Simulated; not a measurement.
# The substitutional impurity Tl_Al in AlN (P6_3mc) at charge +1, part 2 of 2

One charge state (+1) of a substitutional impurity in AlN (P6_3mc), run in a cell of 72 host atoms with 1 Al taken out and 1 Tl put in.

Plane-wave PAW DFT, r2SCAN; relaxation and single points of a defect supercell at fixed charge in a uniform background.

So far: Set-up; Relaxation, r2SCAN.

## 2. Relaxation, r2SCAN (continued)

Level of this step: plane-wave PAW DFT, r2SCAN; relaxation of all atoms of a defect supercell at fixed charge in a uniform background; PAW set soft_1.

Step by step:

```csv
step,energy less that of the first step (eV),largest force component (eV/Å)
1,0.0000,7.3501
2,-4.3538,1.7275
3,-5.0379,0.9497
4,-5.1486,0.2468
5,-5.1712,0.0325
6,-5.1717,0.0171
```

The atoms that moved most (Å, from the sites as typed, ahead of the random displacement, the mean shift of all atoms taken out):

| atom | dx | dy | dz | length |
| --- | --- | --- | --- | --- |
| N40 | 0.003 | 0.000 | 0.301 | 0.301 |
| N43 | 0.006 | 0.250 | -0.075 | 0.261 |
| N11 | -0.212 | -0.130 | -0.076 | 0.260 |
| N35 | 0.195 | -0.113 | -0.073 | 0.237 |
| Al45 | 0.002 | 0.066 | 0.061 | 0.090 |
| Al37 | 0.057 | -0.033 | 0.058 | 0.088 |
| Al13 | -0.057 | -0.034 | 0.056 | 0.087 |
| Al41 | 0.002 | 0.044 | -0.059 | 0.074 |

The largest force component ends at 0.0171 eV/Å, within the tolerance of 0.02 eV/Å. The energy fell by 5.17 eV, counted from the randomly displaced start.

Neighbours of Tl34 at the end:

| atom | distance (Å) |
| --- | --- |
| N35 | 2.125 |
| N11 | 2.125 |
| N43 | 2.128 |
| N40 | 2.250 |
| N36 | 2.995 |
| Al9 | 3.097 |
| Al41 | 3.098 |
| Al33 | 3.106 |
| Al10 | 3.143 |
| Al42 | 3.144 |
| Al2 | 3.158 |
| Al66 | 3.161 |
| Al58 | 3.165 |
| Al26 | 3.165 |

## 3. Single point on the relaxed structure

Defect states can disperse in a cell of this size, so the energy is taken again at a 2×2×2 shifted mesh, on the relaxed structure. This run also reports how far each state near the gap is spread, and the spin density at the nuclei.

The sampling is now a 2×2×2 shifted mesh.

File qp1_M1.point/input.yaml:

```yaml
crystal:
  checkpoint: "../qp1_M1.relax.run"
  host: checkpoint
total_charge: 1
basis:
  ecutwfc: 500
  xc_grid: 2
hamiltonian:
  xc: r2scan
  pseudopotentials: { kind: paw, paw: { folder: soft_1 } }
kpoints:
  mp_grid: { grid: [2, 2, 2], shift: [0.5, 0.5, 0.5] }
magnetization:
  spin_polarized: true
  initial_magnetization: 1
  spin_locking: { lock_magnetization: hard }
scf:
  occupations: { method: fermi_dirac, width: 0.01 }
  max_iter: 60
output:
  forces: true
  eigenvalues: true
  charged_corrections:
    epsilon: [4.49, 4.49, 4.72]
    static_epsilon: [8.15, 8.15, 9.65]
    defect_position: [0.444444, 0.555556, 0.499602]
  eigenstates: { localisation: true }
  populations: true
  efg: {}
checkpoint:
  read: "../qp1_M1.relax.run"
  write: "../qp1_M1.point.run"
  compress: false
  write_wavefunctions: false
  write_every: 100000
```

Command:

```console
dft run input.yaml --threads 4 --pin off --max-ram 15073MiB --backend cpu --events-out ev --progress --plain --runs-dir out
```

Numbers of over 12 decimals in the logs are rounded to 6 here.

Log:

```text
[...]
crystal.checkpoint: the structure is that of <dir>, a `relax` run, at its step 6: its result, under r2scan at a charge of 1 e; 72 atoms read, 0 with a starting moment; crystal.structure_sha256 for this input is
Tl: output.efg is read without spin–orbit coupling, which moves field gradients at and beside such atoms by some per cent and up to a factor of two; PAW files take it under magnetization.noncollinear and magnetization.spin_orbit
[...]
Crystal: 72 atoms, lattice volume = 748.907 Å³
Basis set: ecut = 500 eV, 18913 PW (Γ), exchange–correlation on 144×144×150 points (8 copies of the dense FFT grid, shifted against one another)
Bands: 221, of which v1, the nominal top of the filled ones, is band 149 counted from 1 (148 counted from 0)
Symmetry: 1 space group operations
[...]
k-points: 4 of 8 (time reversal used)
[...]
Stability of the state it starts from, as read at its close in the collinear treatment: not read, because the mixer in use, unlike msr1, does not test its closes by its own steps (another_mixer); its run was given moments
Starting moments: Σ|m| = 1 μB on 72 of 72 sites; this step starts from the density that it was given
[...]
SCF iter  11: F=-44346.530400 eV  HF=-44346.530400 eV  |F-HF|=9.17e-10  |Δ(HF+E_count)|=   2.88e-9  Δρ=4.81e-7 (↑4.45e-7 ↓4.81e-7)  dr2=4.19e-9  dr2_τ=4.51e-11  dr2_m=3.58e-11  M=1.000 μB ∫|m|=1.175 μB  ethr=4.75e-12  ⟨swp⟩=3.0  Hψ=3214  notcnv=0
SCF 1 converged in 11 iterations: F = -44346.530400 eV  dr2 = 4.19e-9
[...]
this state was not tested for a lower state beside it, because the mixer in use, unlike msr1, does not test its closes by its own steps (another_mixer; see scf.mixing.algorithm and scf.lower_state_search)
SCF converged after 11 iterations
Magnetization: 1.0000 μB (149.0000 up, 148.0000 down)
Absolute magnetization: 1.1807 μB (∫|ρ↑−ρ↓|, with the PAW one-centre terms)
[...]
Per-site moments (μB) at R_I (Å): [(5.875034005192074e-5, 0.776551), (-8.56824377532745e-5, 0.762572), (0.00519416, 0.776388), [... 69 left out ...]
Free energy (F): -44346.530400 eV
[...]
Internal energy: -44346.530305 eV  (E = F + TS)
E sigma→0 (E₀):  -44346.530353 eV
Entropy (-TS):   -0.000096 eV (-0.001 meV/atom)
Fermi energy:    7.217551 (↑ 9.210078, ↓ 7.217526) eV
[...]
--- Forces (eV/Å), atoms counted from 1 ---
  atom   1  Al     0.02278234    -0.01989142    -0.02778994
  atom   2  Al    -0.07375162    -0.01709529    -0.01942157
  [... 6 atoms left out ...]
  atom   9  Al     0.04007629    -0.01749645    -0.02939976
  [... 1 atom left out ...]
  atom  11  N      0.01972352     0.12739457    -0.04621744
  [... 14 atoms left out ...]
  atom  26  Al    -0.04672544     0.03459079    -0.01643544
  [... 6 atoms left out ...]
  atom  33  Al     0.04662954    -0.00537230    -0.02918155
  atom  34  Tl    -0.00407958     0.02702397     0.08227959
  atom  35  N      0.09337272    -0.07087457    -0.01463866
  atom  36  N     -0.04582370     0.03146816     0.03205209
  [... 3 atoms left out ...]
  atom  40  N     -0.03742488     0.00294442    -0.00825407
  atom  41  Al     0.04125639    -0.01638336     0.00737948
  [... 1 atom left out ...]
  atom  43  N     -0.09132143    -0.10723561    -0.05996640
  [... 29 atoms left out ...]
  max |Σ_I F_I| component: 5.67e-3 eV/Å
--- PAW observables at the nuclei: V_zz in 10²¹ V/m², potentials from the cell's mean, atoms counted from 1 ---
  [... 16 lines on atoms farther from the defect left out ...]
  atom   9  Al V_zz =    +1.132455   η = 0.8691   by run symmetry: allowed
            electrostatic potential = -1231.323482 V   contact ρ = 10108.203272 e/Å³   contact ρ_s (e/Å³): all electrons -0.015290, valence -0.016985
  [... 2 lines on atoms farther from the defect left out ...]
  atom  11  N  V_zz =    +4.603881   η = 0.1947   by run symmetry: allowed
[...]
atom  26  Al V_zz =    -0.802565   η = 0.8830   by run symmetry: allowed
[...]
atom  33  Al V_zz =    +1.121086   η = 0.6878   by run symmetry: allowed
[...]
atom  34  Tl V_zz =   +45.445744   η = 0.0423   by run symmetry: allowed
[...]
atom  35  N  V_zz =    +4.678478   η = 0.1867   by run symmetry: allowed
[...]
atom  36  N  V_zz =    +0.416786   η = 0.0439   by run symmetry: allowed
[...]
atom  40  N  V_zz =    +8.689226   η = 0.0011   by run symmetry: allowed
[...]
atom  41  Al V_zz =    +1.194586   η = 0.8130   by run symmetry: allowed
[...]
atom  43  N  V_zz =    +4.736222   η = 0.1893   by run symmetry: allowed
[...]
F Makov-Payne    = n/a  (the rows are of the electrons' constant alone; dft place-levels tells what screens the charge)
[...]
--- Band table (eV; the first three rows and the last of 8) ---
[...]
[... further k-points left out ...]
--- Löwdin populations: 72 sites ---
  site symbol       q [e]    m [muB]
     0     Al      1.8519    -0.0018
     1     Al      1.8515    -0.0022
  [... 6 atoms left out ...]
     8     Al      1.8478    -0.0021
  [... 1 atom left out ...]
    10      N      5.9656     0.0532
  [... 14 atoms left out ...]
    25     Al      1.8516    -0.0029
  [... 6 atoms left out ...]
    32     Al      1.8480    -0.0023
    33     Tl     12.1710     0.0172
    34      N      5.9644     0.0649
    35      N      6.0443     0.0227
  [... 3 atoms left out ...]
    39      N      5.8577     0.4012
    40     Al      1.8480    -0.0023
  [... 1 atom left out ...]
    42      N      5.9627     0.0612
  [... 29 atoms left out ...]
  spilling = 0.008009 (of n_electrons = 297.000000)
```

Elapsed: 3.7 min, on 4 threads of Arm Neoverse V2, shared host; peak memory 4.7 GiB.

The column dr2 measures how far the density is from self-consistency, as an energy; F and HF (Harris–Foulkes) agree once it is small.

Under r2SCAN at a 2×2×2 shifted mesh the largest force component on this structure is 0.13 eV/Å, so it isn't at rest in these settings.

States next to the filling edge at the first k-point, on the run's own zero (eigenstates.tsv). The participation number counts the atoms that a state is spread over, of 72; bands count from 0.

```
spin  band  energy (eV)  occupation  participation  largest share on  share
down   142        6.677        1.00           40.5               N43   0.05
down   143        6.709        1.00           40.2               N36   0.05
down   144        6.748        1.00           36.8               N11   0.07
down   145        6.862        1.00           38.6               N59   0.04
down   146        6.955        1.00           39.2                N4   0.05
down   147        7.020        1.00           14.0               N35   0.18
down   148        7.325        0.00            9.3               N40   0.29
down   149       11.710        0.00            7.7              Tl34   0.26
down   150       13.139        0.00           66.9               N43   0.02
down   151       13.180        0.00           64.4              Al38   0.02
down   152       13.392        0.00           63.8               Al2   0.03
  up   143        6.657        1.00           38.2               N35   0.05
  up   144        6.713        1.00           39.3               N11   0.05
  up   145        6.826        1.00           39.5               N28   0.05
  up   146        6.837        1.00           40.1               N11   0.04
  up   147        6.936        1.00           22.8               N35   0.12
  up   148        6.971        1.00           37.0               N35   0.07
  up   149       11.471        0.00            7.1              Tl34   0.28
  up   150       13.132        0.00           66.6              Tl34   0.03
  up   151       13.171        0.00           64.3              Al38   0.02
  up   152       13.375        0.00           64.0               Al2   0.03
  up   153       13.432        0.00           63.7               Al5   0.02
```

Under r2SCAN at the first k-point of a 2×2×2 shifted mesh, the highest filled state is spin down, spread over 14 of 72 atoms, and the lowest empty one, 0.30 eV above it, is spin down, spread over 9 of 72 atoms.

Löwdin populations of the atoms near the centre, and their excess over far atoms of the same element, which can also hold differences between inequivalent host sites (the log counts sites from 0):

```csv
atom,distance from the centre (Å),electrons,excess
Tl34,0.04,12.171,-
N35,2.12,5.964,-0.095
N11,2.14,5.966,-0.094
N43,2.15,5.963,-0.097
N40,2.21,5.858,-0.202
N36,3.03,6.044,-0.016
Al33,3.13,1.848,-0.004
Al9,3.13,1.848,-0.004
```

The largest moments in the atoms' spheres: N40 0.29, N15 0.05, N39 0.05, N47 0.05, N35 0.05, N43 0.04 μB.

Contact couplings A = (2/3) μ0 ge μB gN μN ρs / (2S h), for each element's most abundant magnetic isotope:

```csv
atom,isotope,distance from the centre (Å),contact spin density (e/Å³),A (MHz)
Tl34,205Tl,0.04,-8.79,-3414.2
Al13,27Al,3.16,-0.109,-18.9
Al37,27Al,3.16,-0.109,-18.8
Al45,27Al,3.17,-0.108,-18.6
N40,14N,2.21,0.386,18.5
Al58,27Al,3.15,-0.0234,-4.0
Al26,27Al,3.15,-0.0229,-3.9
Al42,27Al,3.16,-0.0218,-3.8
Al14,27Al,5.87,-0.0205,-3.5
Al62,27Al,5.87,-0.0202,-3.5
```

From the caveats of place-levels on the r2SCAN run of this state at a 2×2×2 shifted mesh, each cut to its opening words:

- charge +1 (1 μB): it parts from the run at its places by a charge that spreads by about 2.8 Å along one vector (1.7 Å or more is wide), by its potential at epsilon [4.49, 4.49, [...]
- charge +1 (1 μB): a band-filling correction moves a carrier to the host's band edge, which changes its energy by -0.140 eV
- charge +1 (1 μB): its displacements don't fall off away from the defect: farther atoms stand 0.018 Å off the host's places
- charge +1 (1 μB): flagged: stability check not made

## 4. Outcome

```json
{
 "charge": "+1",
 "total moment": "1.00 μB, locked in the input",
 "energy gained in the first finished relaxation of this state as set up": "5.17 eV, from the randomly displaced start",
 "largest displacement from the ideal sites": "0.30 Å",
 "neighbours of Tl34": "N 2.12, N 2.13, N 2.13, N 2.25, N 2.99, Al 3.10, Al 3.10, Al 3.11, Al 3.14, Al 3.14 Å",
 "move of Tl34 off its site": "0.05 Å",
 "highest filled state at the first k-point": "spin down, spread over 14 of 72 atoms",
 "lowest empty state at the first k-point": "0.30 eV above it, spin down, spread over 9 of 72 atoms",
 "largest moment in an atom's sphere": "0.29 μB on N40"
}
```

In words: At charge +1 the cell relaxes by 5.17 eV from its start (a figure that depends in part on that start) in its first finished relaxation; after the last one (r2SCAN) atoms stand up to 0.30 Å from the ideal sites; at the first k-point the highest filled state is spread over 14 of 72 atoms and the lowest empty one lies 0.30 eV above it. place-levels (r2SCAN) holds charge +1 at 1 μB (lowest) and 3 μB (3.32 eV over the lowest), and puts (+1/0) at -0.10 eV (with band filling) above the valence top, with a gap of 4.88 eV. The energy fell by 5.172 eV from the randomly displaced start; against the sites as typed, N40 ends farthest off, by 0.30 Å, once the mean shift is taken out. Against a neutral run at the same places, place-levels reads the difference in charge as wide (2.84 Å where it is widest against the cell, wide from 1.72 Å); the carrier so read can be that of either run. Under r2SCAN at a 2×2×2 shifted mesh, the place-levels run that reads this state adds a band-filling term of -0.14 eV, which it does where it finds carriers beyond a band edge of the host. Limits: r2SCAN makes the gap too small and tends to spread out bound carriers; spin–orbit coupling, which can matter with heavy atoms, is left out; force components of up to 0.13 eV/Å remain in a run at the final settings.

[Logs are printed without paths, hosts, clocks, repeated set-up lines and the standing remarks that a program may print on its own settings, such as how far it seeks lower states.]

[Hosts, paths, dates, database ids (printed as entryN), source tags and the programs' standing remarks are cut or masked in the printed files.]

[A defect's name tells the site on which it was built; relaxed atoms can leave that site.]

[For some hosts the program warned that the k-mesh of the response run may be too coarse for force constants and the static dielectric constant; such warnings are not shown here.]
